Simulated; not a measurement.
## Collinear magnetic orders of NbCo2: cost of one run

LDA; plane-wave spin-polarised DFT, collinear, default PAW files, self-consistent single point. The cell holds 6 atoms.

input.yaml reads:

```yaml
crystal:
  lattice:
    - [0.0, 3.387, 3.387]
    - [3.387, 0.0, 3.387]
    - [3.387, 3.387, 0.0]
  atoms:
    - { symbol: Nb, position: [0.0, 0.0, 0.0] }
    - { symbol: Nb, position: [0.25, 0.25, 0.25] }
    - { symbol: Co, position: [0.625, 0.625, 0.625], spin: 2.0 }
    - { symbol: Co, position: [0.125, 0.625, 0.625], spin: 2.0 }
    - { symbol: Co, position: [0.625, 0.625, 0.125], spin: -2.0 }
    - { symbol: Co, position: [0.625, 0.125, 0.625], spin: -2.0 }
magnetization:
  spin_polarized: true
kpoints:
  mp_grid: { grid: [10, 10, 10] }
hamiltonian:
  xc: lda
scf:
  occupations: { method: fermi_dirac, width: 0.05 }
  lower_state_search: "off"
checkpoint:
  write: ground.run
  compress: false
  write_wavefunctions: false
  write_every: 100000
```

The run is started by

```bash
$ dft run input.yaml --threads 4 --pin off --max-ram 8192MiB --backend cpu --events-out ev --progress --plain --runs-dir out
```

The cutoff in use is 420 eV. For reference, a run of the same kind (6 atoms, 47 k-points, 62 bands, 1,471 plane waves and two spins; 24 SCF cycles) took 17 s and 0.72 GiB on the same hardware.

Q: Estimate wall time and peak memory on 4 threads of Intel Xeon Platinum 8488C (Sapphire Rapids), shared host.

A cutoff of 420 eV is a sphere of radius 10.5 Å⁻¹, so a cell of 78 Å³ holds about V·G³/6π² = 1,519 plane waves. Symmetry cuts the 10×10×10 mesh from 1000 to 171 points. The run has 171 k-points, 62 bands, 1,471 plane waves and two spins. Taking the work of a cycle as k-points × spins × bands × plane waves, that is 3.6 times the reference, or 60 s at the reference's 24 cycles. The run needed 28 SCF cycles, which makes it about 71 s. One copy of the wavefunctions takes 0.46 GiB at 16 bytes a coefficient, against 0.13 GiB in the reference; grids, projectors and work arrays come on top. Measured: about 39 s, with a peak of 1.3 GiB. The run was quicker than this simple count says.

[Logs and program files are shortened in this print: banners, set-up blocks, solver, clock and traceback lines can be left out without a mark of their own.]

[Logs are printed without paths, hosts, clocks, repeated set-up lines and the standing remarks that a program may print on its own settings, such as how far it seeks lower states.]

[Hosts, paths, dates, database ids (printed as entryN), source tags and the programs' standing remarks are cut or masked in the printed files.]

[Where a cell is said to come from a database of computed structures, the database is the Materials Project.]
